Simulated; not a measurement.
**Ga2O3: band edges against volume**

How do the gap and the masses of Ga2O3 follow its volume? The cell was relaxed beforehand at this level; its volume lies 0.6 % over that of the starting entry.

Main program and level: unnamed code; DFT r2SCAN, scalar-relativistic, plane waves, PAW; PAW set soft_1.

## Step 1: The structure

Symmetry: C2/m, No. 12, monoclinic system. The conventional cell has a = 12.253 Å, b = 3.039 Å, c = 5.808 Å, α = 90.00°, β = 103.81°, γ = 90.00°. Ga has 4 O at 1.83 to 1.87 Å nearest. Ga has 6 O at 1.94 to 2.08 Å nearest. O has 3 Ga at 1.83 to 1.94 Å nearest. Nearest to O lie 4 Ga at 1.87 to 2.08 Å. Nearest to O lie 3 Ga at 1.84 to 1.94 Å. Farther neighbours and most contacts between anions are not listed.

## Step 2: Tight relaxation

The runs that follow take small differences, which need a base closer to rest than an ordinary relaxation gives.

Input file input.yaml:

```yaml
crystal:
  lattice:
    - [6.1266326835, -1.5194198255, 0.0023842505]
    - [6.1266326835, 1.5194198255, 0.0023842505]
    - [-1.3882466276, 0.0, 5.6391955438]
  atoms:
    - { symbol: Ga, position: [0.0905124847, 0.0905124847, 0.7947878088] }
    - { symbol: Ga, position: [0.9094875153, 0.9094875153, 0.2052121912] }
    - { symbol: Ga, position: [0.6587114341, 0.6587114341, 0.3144454624] }
    - { symbol: Ga, position: [0.3412885659, 0.3412885659, 0.6855545376] }
    - { symbol: O, position: [0.1641804307, 0.1641804307, 0.1091227909] }
    - { symbol: O, position: [0.8358195693, 0.8358195693, 0.8908772091] }
    - { symbol: O, position: [0.1733367906, 0.1733367906, 0.5635407156] }
    - { symbol: O, position: [0.8266632094, 0.8266632094, 0.4364592844] }
    - { symbol: O, position: [0.4962567764, 0.4962567764, 0.2562296839] }
    - { symbol: O, position: [0.5037432236, 0.5037432236, 0.7437703161] }
kpoints:
  mp_grid: { grid: [6, 6, 4] }
hamiltonian:
  xc: r2scan
  pseudopotentials: { kind: paw, paw: { folder: soft_1 } }
scf:
  occupations: { method: fixed }
output:
  forces: true
  stress: true
  eigenvalues: true
basis:
  ecutwfc: 600.0
relax:
  adjacent_minimum: "off"
  f_tol: 0.001
  max_steps: 60
  cell: { stress_tol: 0.01 }
```

Started as:

```
dft run input.yaml --threads 4 --pin off --max-ram 9216MiB --backend cpu --events-out ev --progress --plain --runs-dir out
```

Numbers of over 12 decimals in the logs are rounded to 6 here.

The log of the run:

```text
[...]
- { symbol: Ga, position: [0.341289, 0.341289, 0.685555] }
    - { symbol: O, position: [0.1641804307, 0.1641804307, 0.1091227909] }
    - { symbol: O, position: [0.835820, 0.835820, 0.890877] }
    - { symbol: O, position: [0.1733367906, 0.1733367906, 0.563541] }
    - { symbol: O, position: [0.826663, 0.826663, 0.436459] }
    - { symbol: O, position: [0.496257, 0.496257, 0.256230] }
    - { symbol: O, position: [0.503743, 0.503743, 0.743770] }
[key lines of the parts left out:]
SCF converged after 6 iterations
Free energy (F): -18577.892980 eV
Fermi energy:    7.648799 eV
P = ⅓ Tr σ = 0.0024 GPa (0.024 kbar)
```

Run time: 54 s. Hardware: 4 threads of Intel Xeon at 2.50GHz (Skylake/Cascade Lake), shared host; peak memory 0.99 GiB; 3.2 min of CPU time.

Little changed from the start: no atom moved by 0.005 Å and no cell edge by 0.1 %.

This step gave:

* free energy: -18577.8930 eV
* pressure: 0.002373 GPa
* energy per atom: -1857.7893 eV
* volume per atom: 10.50 Å³/atom
* VBM k: -0.5, -0.5, -0.5
* CBM k: 0, 0, 0
* gap on the ground-state mesh: 3.051 eV
* direct gap on the ground-state mesh: 3.066 eV

## Step 3: Cell, V/V0 = 1

The geometry is relaxed under the constraints or the target pressure that the input names.

The unstrained member of the series.

Changes to input.yaml since step 2:

```diff
@@ -22,3 +22,3 @@
 scf:
-  occupations: { method: fixed }
+  occupations: { method: gaussian, width: 0.02 }
 output:
@@ -33,2 +33,2 @@
   max_steps: 60
-  cell: { stress_tol: 0.01 }
+  cell: { stress_tol: 0.02, fix: [volume] }
```

The log of the run:

```text
[...]
Crystal: 10 atoms, lattice volume = 105.000 Å³
Basis set: ecut = 600 eV, 3477 PW (Γ), FFT grids on a1−a2, a2, a3, exchange–correlation on 100×216×192 points (64 copies of the dense FFT grid, shifted against one another)
Bands: 54, of which v1, the nominal top of the filled ones, is band 44 counted from 1 (43 counted from 0)
Symmetry: 4 space group operations
[...]
- { symbol: Ga, position: [0.341289, 0.341289, 0.685555] }
    - { symbol: O, position: [0.1641804307, 0.1641804307, 0.1091227909] }
    - { symbol: O, position: [0.835820, 0.835820, 0.890877] }
    - { symbol: O, position: [0.1733367906, 0.1733367906, 0.563541] }
    - { symbol: O, position: [0.826663, 0.826663, 0.436459] }
    - { symbol: O, position: [0.496257, 0.496257, 0.256230] }
    - { symbol: O, position: [0.503743, 0.503743, 0.743770] }
[key lines of the parts left out:]
SCF converged after 5 iterations
Free energy (F): -18577.892980 eV
Fermi energy:    9.174172 eV
P = ⅓ Tr σ = 0.0024 GPa (0.024 kbar)
```

The job ended after 53 s (4 threads; peak memory 0.99 GiB; 3.2 min of CPU time).

Little changed from the start: no atom moved by 0.005 Å and no cell edge by 0.1 %.

The pressure is 0.00 GPa.

## Step 4: Band edges, V/V0 = 1

The curvature is taken from levels at small steps around each extremum, in 13 directions and at two step lengths.

input.yaml, the sections that differ from step 3:

```yaml
scf:
  occupations: { method: gaussian, width: 0.01 }
  n_extra_bands: 16
output:
  eigenvalues: true
  eigenstates:
    kpoints:
      - [0.0, 0.0, 0.0]
      - [0.007800671, 0.007800671, -0.001767571]
      - [-0.001934585, 0.001934585, 0.0]
      - [3.036e-06, 3.036e-06, 0.007180047]
      - [0.004147949, 0.006883866, -0.001249861]
      - [0.006883866, 0.004147949, -0.001249861]
      - [0.005518054, 0.005518054, 0.003827199]
      - [0.005513761, 0.005513761, -0.006326921]
      [... 151 more points cut here ...]
checkpoint:
  read: start.run
  write: ck
  compress: false
  write_wavefunctions: false
  write_every: 100000
# crystal, kpoints, hamiltonian, basis: as in step 3
# relax: removed
```

The log of the run:

```text
[...]
Crystal: 10 atoms, lattice volume = 105.000 Å³
Basis set: ecut = 600 eV, 3477 PW (Γ), FFT grids on a1−a2, a2, a3, exchange–correlation on 100×216×192 points (64 copies of the dense FFT grid, shifted against one another)
Bands: 60, of which v1, the nominal top of the filled ones, is band 44 counted from 1 (43 counted from 0)
Symmetry: 4 space group operations
[...]
k-points: 47 of 144
[...]
--- Band table (eV; the first three rows and the last of 47) ---
  k-point 0: bands = [... 40 lower, 6.9880, 7.1768, 7.3812, 7.6331, 10.6995, 14.0790, 15.1164, 15.2173, ... 12 higher]
  k-point 1: bands = [... 40 lower, 7.0079, 7.1145, 7.1865, 7.3980, 11.6043, 14.2412, 14.9386, 15.3456, ... 12 higher]
  k-point 2: bands = [... 40 lower, 7.0034, 7.0242, 7.1841, 7.3532, 13.0861, 13.2123, 15.1617, 15.6795, ... 12 higher]
  k-point 46: bands = [... 40 lower, 7.0345, 7.0629, 7.0638, 7.6488, 13.5370, 13.6517, 14.6207, 14.9786, ... 12 higher]
[key lines of the parts left out:]
SCF converged after 2 iterations
Free energy (F): -18577.892980 eV
Fermi energy:    9.174172 eV
```

Elapsed: 48 s, on 4 threads; peak memory 1.2 GiB; 3 min of CPU time.

Principal masses from central differences at 0.008 and 0.03 1/Å; none where several bands meet, where no mass tensor could be fitted or where the gap at the point is too small for a parabola. Band extrema:

| band | point | k1 | k2 | k3 | valleys in the zone | degeneracy | E - E_VBM (eV) | direct gap there (eV) | m1 (m_e) | m2 (m_e) | m3 (m_e) | DOS mass of one valley (m_e) | conductivity mass (m_e) | non-parabolicity (1/eV) |
| --- | --- | --- | --- | --- | --- | --- | --- | --- | --- | --- | --- | --- | --- | --- |
| conduction | Γ | 0 | 0 | 0 | 1 | 1 | 3.036 | 3.067 | 0.251 | 0.261 | 0.264 | 0.258 | 0.258 | - |
| valence | (-0.55,-0.45,0.5) | 0.4537 | -0.4515 | -0.4992 | 2 | 1 | 0 | 6.143 | 3.11 | 3.65 | 4.64 | 3.75 | 3.7 | - |
| valence | Γ | 0 | 0 | 0 | 1 | 1 | -0.0305 | 3.067 | - | - | - | - | - | - |

The gap is 3.036 eV.

## Step 5: Cell, V/V0 = 0.98

The volume is imposed; shape and ions relax where symmetry leaves them free.

The cell differs from the one that the last finished run ended in (a 6.312 → 6.270 Å, b 6.312 → 6.270 Å, c 5.808 → 5.769 Å).

Input file input.yaml:

```yaml
crystal:
  lattice:
    - [6.0855131044, -1.5092220697, 0.0023682483]
    - [6.0855131044, 1.5092220697, 0.0023682483]
    - [-1.3789292554, 0.0, 5.6013474535]
  atoms:
    - { symbol: Ga, position: [0.0905124847, 0.0905124847, 0.7947878088] }
    - { symbol: Ga, position: [0.9094875153, 0.9094875153, 0.2052121912] }
    - { symbol: Ga, position: [0.6587114341, 0.6587114341, 0.3144454624] }
    - { symbol: Ga, position: [0.3412885659, 0.3412885659, 0.6855545376] }
    - { symbol: O, position: [0.1641804307, 0.1641804307, 0.1091227909] }
    - { symbol: O, position: [0.8358195693, 0.8358195693, 0.8908772091] }
    - { symbol: O, position: [0.1733367906, 0.1733367906, 0.5635407156] }
    - { symbol: O, position: [0.8266632094, 0.8266632094, 0.4364592844] }
    - { symbol: O, position: [0.4962567764, 0.4962567764, 0.2562296839] }
    - { symbol: O, position: [0.5037432236, 0.5037432236, 0.7437703161] }
kpoints:
  mp_grid: { grid: [6, 6, 4] }
hamiltonian:
  xc: r2scan
  pseudopotentials: { kind: paw, paw: { folder: soft_1 } }
scf:
  occupations: { method: gaussian, width: 0.02 }
output:
  forces: true
  stress: true
  eigenvalues: true
basis:
  ecutwfc: 600.0
relax:
  adjacent_minimum: "off"
  f_tol: 0.001
  max_steps: 60
  cell: { stress_tol: 0.02, fix: [volume] }
```

The log of the run:

```text
[...]
Crystal: 10 atoms, lattice volume = 102.900 Å³
Basis set: ecut = 600 eV, 3411 PW (Γ), FFT grids on a1−a2, a2, a3, exchange–correlation on 100×216×192 points (64 copies of the dense FFT grid, shifted against one another)
Bands: 54, of which v1, the nominal top of the filled ones, is band 44 counted from 1 (43 counted from 0)
Symmetry: 4 space group operations
[...]
- { symbol: Ga, position: [0.659032, 0.659032, 0.314215] }
    - { symbol: Ga, position: [0.340968, 0.340968, 0.685785] }
    - { symbol: O, position: [0.166526, 0.166526, 0.109187] }
    - { symbol: O, position: [0.833474, 0.833474, 0.890813] }
    - { symbol: O, position: [0.172666, 0.172666, 0.561751] }
    - { symbol: O, position: [0.827334, 0.827334, 0.438249] }
    - { symbol: O, position: [0.496334, 0.496334, 0.254756] }
    - { symbol: O, position: [0.503666, 0.503666, 0.745244] }
[key lines of the parts left out:]
SCF converged after 4 iterations
Free energy (F): -18577.868468 eV
Fermi energy:    9.541870 eV
P = ⅓ Tr σ = 3.8002 GPa (38.002 kbar)
```

It took 2.7 min on 4 threads; peak memory 0.99 GiB.

Relaxation path:

| step | energy less that of the first step (eV) | largest force component (eV/Å) | pressure (GPa) | volume (Å³) |
| --- | --- | --- | --- | --- |
| 1 | 0.0000 | 0.1162 | 4.47 | 102.90 |
| 2 | -0.0032 | 0.0579 | 4.11 | 102.90 |
| 3 | -0.0041 | 0.0214 | 3.83 | 102.90 |
| 4 | -0.0042 | 0.0143 | 3.80 | 102.90 |
| 5 | -0.0042 | 0.0132 | 3.80 | 102.90 |
| 6 | -0.0043 | 0.0026 | 3.80 | 102.90 |
| 7 | -0.0043 | 0.0002 | 3.80 | 102.90 |
| 8* | -0.0043 | 0.0003 | 3.80 | 102.90 |

Relaxation steps marked * repeat the geometry before them on a plane-wave basis chosen anew for their cell, so energy and pressure can jump there.

Forces are held to the 4 operations that the run works with; a distortion that breaks them can't arise in this run.

| cell as run | before | after | change |
| --- | --- | --- | --- |
| a (Å) | 6.270 | 6.256 | -0.2 % |
| b (Å) | 6.270 | 6.256 | -0.2 % |
| c (Å) | 5.769 | 5.777 | +0.1 % |
| γ (°) | 27.86 | 27.95 | +0.3 % |
| volume (Å³/atom) | 10.29 | 10.29 | -0.0 % |

The atoms that moved most (Å, as changes of fractional coordinates times the final cell):

| atom | dx | dy | dz | length |
| --- | --- | --- | --- | --- |
| O6 | -0.028 | 0.000 | 0.000 | 0.028 |
| O5 | 0.028 | 0.000 | 0.000 | 0.028 |
| O8 | 0.006 | 0.000 | 0.010 | 0.012 |
| O7 | -0.006 | 0.000 | -0.010 | 0.012 |
| O10 | -0.003 | 0.000 | 0.008 | 0.009 |
| O9 | 0.003 | 0.000 | -0.008 | 0.009 |
| Ga1 | 0.008 | 0.000 | 0.004 | 0.009 |
| Ga2 | -0.008 | 0.000 | -0.004 | 0.009 |

The pressure is 3.80 GPa.

## Step 6: Band edges, V/V0 = 0.98

Input file input.yaml:

```yaml
crystal:
  lattice:
    - [6.0711994996, -1.5106330539, -0.0001140035]
    - [6.0711994996, 1.5106330539, -0.0001140035]
    - [-1.377973986, 0.0, 5.6098723989]
  atoms:
    - { symbol: Ga, position: [0.0912218472, 0.0912218472, 0.7955382467] }
    - { symbol: Ga, position: [0.9087781528, 0.9087781528, 0.2044617533] }
    - { symbol: Ga, position: [0.6590322892, 0.6590322892, 0.3142145117] }
    - { symbol: Ga, position: [0.3409677108, 0.3409677108, 0.6857854883] }
    - { symbol: O, position: [0.1665264276, 0.1665264276, 0.1091873726] }
    - { symbol: O, position: [0.8334735724, 0.8334735724, 0.8908126274] }
    - { symbol: O, position: [0.1726657459, 0.1726657459, 0.5617513237] }
    - { symbol: O, position: [0.8273342541, 0.8273342541, 0.4382486763] }
    - { symbol: O, position: [0.4963336172, 0.4963336172, 0.2547559009] }
    - { symbol: O, position: [0.5036663828, 0.5036663828, 0.7452440991] }
kpoints:
  mp_grid: { grid: [6, 6, 4] }
hamiltonian:
  xc: r2scan
  pseudopotentials: { kind: paw, paw: { folder: soft_1 } }
scf:
  occupations: { method: gaussian, width: 0.01 }
  n_extra_bands: 16
output:
  eigenvalues: true
  eigenstates:
    kpoints:
      - [0.0, 0.0, 0.0]
      - [0.007730091, 0.007730091, -0.001754491]
      - [-0.001923398, 0.001923398, 0.0]
      - [-1.45e-07, -1.45e-07, 0.007142711]
      - [0.004105952, 0.006826048, -0.001240612]
      - [0.006826048, 0.004105952, -0.001240612]
      - [0.005465897, 0.005465897, 0.003810047]
      - [0.005466103, 0.005466103, -0.006291272]
      [... 151 more points cut here ...]
basis:
  ecutwfc: 600.0
checkpoint:
  read: start.run
  write: ck
  compress: false
  write_wavefunctions: false
  write_every: 100000
```

The log of the run:

```text
[...]
Crystal: 10 atoms, lattice volume = 102.900 Å³
Basis set: ecut = 600 eV, 3409 PW (Γ), FFT grids on a1−a2, a2, a3, exchange–correlation on 100×200×192 points (64 copies of the dense FFT grid, shifted against one another)
Bands: 60, of which v1, the nominal top of the filled ones, is band 44 counted from 1 (43 counted from 0)
Symmetry: 4 space group operations
[...]
k-points: 47 of 144
[...]
--- Band table (eV; the first three rows and the last of 47) ---
  k-point 0: bands = [... 40 lower, 7.2785, 7.4506, 7.6686, 7.9182, 11.1528, 14.4976, 15.5170, 15.7001, ... 12 higher]
  k-point 1: bands = [... 40 lower, 7.2849, 7.4207, 7.4391, 7.6866, 12.0519, 14.6642, 15.4351, 15.7602, ... 12 higher]
  k-point 2: bands = [... 40 lower, 7.2326, 7.3022, 7.4940, 7.6395, 13.5578, 13.6352, 15.6552, 16.1138, ... 12 higher]
  k-point 46: bands = [... 40 lower, 7.3080, 7.3608, 7.3763, 7.9309, 14.0049, 14.0784, 15.1104, 15.4396, ... 12 higher]
[key lines of the parts left out:]
SCF converged after 2 iterations
Free energy (F): -18577.868468 eV
Fermi energy:    9.541870 eV
```

Elapsed: 46 s, on 4 threads; peak memory 1.2 GiB; 2.9 min of CPU time.

Principal masses from central differences at 0.008 and 0.03 1/Å; none where several bands meet, where no mass tensor could be fitted or where the gap at the point is too small for a parabola. Band extrema:

| band | point | k1 | k2 | k3 | valleys in the zone | degeneracy | E - E_VBM (eV) | direct gap there (eV) | m1 (m_e) | m2 (m_e) | m3 (m_e) | DOS mass of one valley (m_e) | conductivity mass (m_e) | non-parabolicity (1/eV) |
| --- | --- | --- | --- | --- | --- | --- | --- | --- | --- | --- | --- | --- | --- | --- |
| conduction | Γ | 0 | 0 | 0 | 1 | 1 | 3.201 | 3.235 | 0.258 | 0.267 | 0.272 | 0.266 | 0.265 | - |
| valence | (-0.45,-0.55,0.5) | -0.4521 | 0.4522 | 0.5 | 2 | 1 | 0 | 6.328 | 2.95 | 3.35 | 4.06 | 3.42 | 3.39 | - |
| valence | Γ | 0 | 0 | 0 | 1 | 1 | -0.033 | 3.235 | - | - | - | - | - | - |

The gap is 3.201 eV, +166 meV against the first member of the series.

## Step 7: Cell, V/V0 = 1.02

The cell differs from the one that the last finished run ended in (a 6.256 → 6.354 Å, b 6.256 → 6.354 Å, c 5.777 → 5.846 Å).

Input file input.yaml:

```yaml
crystal:
  lattice:
    - [6.1672075923, -1.5294825017, 0.0024000407]
    - [6.1672075923, 1.5294825017, 0.0024000407]
    - [-1.3974405818, 0.0, 5.676542298]
  atoms:
    - { symbol: Ga, position: [0.0905124847, 0.0905124847, 0.7947878088] }
    - { symbol: Ga, position: [0.9094875153, 0.9094875153, 0.2052121912] }
    - { symbol: Ga, position: [0.6587114341, 0.6587114341, 0.3144454624] }
    - { symbol: Ga, position: [0.3412885659, 0.3412885659, 0.6855545376] }
    - { symbol: O, position: [0.1641804307, 0.1641804307, 0.1091227909] }
    - { symbol: O, position: [0.8358195693, 0.8358195693, 0.8908772091] }
    - { symbol: O, position: [0.1733367906, 0.1733367906, 0.5635407156] }
    - { symbol: O, position: [0.8266632094, 0.8266632094, 0.4364592844] }
    - { symbol: O, position: [0.4962567764, 0.4962567764, 0.2562296839] }
    - { symbol: O, position: [0.5037432236, 0.5037432236, 0.7437703161] }
kpoints:
  mp_grid: { grid: [6, 6, 4] }
hamiltonian:
  xc: r2scan
  pseudopotentials: { kind: paw, paw: { folder: soft_1 } }
scf:
  occupations: { method: gaussian, width: 0.02 }
output:
  forces: true
  stress: true
  eigenvalues: true
basis:
  ecutwfc: 600.0
relax:
  adjacent_minimum: "off"
  f_tol: 0.001
  max_steps: 60
  cell: { stress_tol: 0.02, fix: [volume] }
```

The log of the run:

```text
[...]
Crystal: 10 atoms, lattice volume = 107.100 Å³
Basis set: ecut = 600 eV, 3579 PW (Γ), FFT grids on a1−a2, a2, a3, exchange–correlation on 100×216×192 points (64 copies of the dense FFT grid, shifted against one another)
Bands: 54, of which v1, the nominal top of the filled ones, is band 44 counted from 1 (43 counted from 0)
Symmetry: 4 space group operations
[...]
- { symbol: Ga, position: [0.658361, 0.658361, 0.314710] }
    - { symbol: Ga, position: [0.341639, 0.341639, 0.685290] }
    - { symbol: O, position: [0.162032, 0.162032, 0.109276] }
    - { symbol: O, position: [0.837968, 0.837968, 0.890724] }
    - { symbol: O, position: [0.173899, 0.173899, 0.565156] }
    - { symbol: O, position: [0.826101, 0.826101, 0.434844] }
    - { symbol: O, position: [0.496059, 0.496059, 0.257357] }
    - { symbol: O, position: [0.503941, 0.503941, 0.742643] }
[key lines of the parts left out:]
SCF converged after 4 iterations
Free energy (F): -18577.869988 eV
Fermi energy:    8.818348 eV
P = ⅓ Tr σ = -3.4547 GPa (-34.547 kbar)
```

Elapsed: 2.3 min, on 4 threads; peak memory 1 GiB.

Step by step:

| step | energy less that of the first step (eV) | largest force component (eV/Å) | pressure (GPa) | volume (Å³) |
| --- | --- | --- | --- | --- |
| 1 | 0.0000 | 0.1060 | -4.01 | 107.10 |
| 2 | -0.0028 | 0.0559 | -3.70 | 107.10 |
| 3 | -0.0036 | 0.0188 | -3.48 | 107.10 |
| 4 | -0.0037 | 0.0133 | -3.45 | 107.10 |
| 5 | -0.0037 | 0.0025 | -3.45 | 107.10 |
| 6 | -0.0037 | 0.0006 | -3.45 | 107.10 |
| 7* | -0.0037 | 0.0006 | -3.45 | 107.10 |

Relaxation steps marked * repeat the geometry before them on a plane-wave basis chosen anew for their cell, so energy and pressure can jump there.

The run keeps the 4 symmetry operations that it works with, so distortions that break them were not tested.

| cell as run | before | after | change |
| --- | --- | --- | --- |
| a (Å) | 6.354 | 6.366 | +0.2 % |
| b (Å) | 6.354 | 6.366 | +0.2 % |
| c (Å) | 5.846 | 5.840 | -0.1 % |
| α (°) | 103.39 | 103.41 | +0.0 % |
| β (°) | 103.39 | 103.41 | +0.0 % |
| γ (°) | 27.86 | 27.78 | -0.3 % |
| volume (Å³/atom) | 10.71 | 10.71 | -0.0 % |

The atoms that moved most (Å, as changes of fractional coordinates times the final cell):

| atom | dx | dy | dz | length |
| --- | --- | --- | --- | --- |
| O5 | -0.027 | 0.000 | 0.001 | 0.027 |
| O6 | 0.027 | 0.000 | -0.001 | 0.027 |
| O7 | 0.005 | 0.000 | 0.009 | 0.010 |
| O8 | -0.005 | 0.000 | -0.009 | 0.010 |
| O9 | -0.004 | 0.000 | 0.006 | 0.008 |
| O10 | 0.004 | 0.000 | -0.006 | 0.008 |
| Ga2 | 0.006 | 0.000 | 0.003 | 0.007 |
| Ga1 | -0.006 | 0.000 | -0.003 | 0.007 |

The pressure is -3.45 GPa.

The cell shrank by 0.0 % in volume. First to last step the energy falls by 0.004 eV, across changes of basis; the largest move, 0.027 Å, is that of O5 and 1 other atom alike.

(Continued in part 2 of 4.)

[Launcher and loader lines and one remark on files are left out of these logs.]

[Logs are printed without paths, hosts, clocks, repeated set-up lines and the standing remarks that a program may print on its own settings, such as how far it seeks lower states.]

[Hosts, paths, dates, database ids (printed as entryN), source tags and the programs' standing remarks are cut or masked in the printed files.]
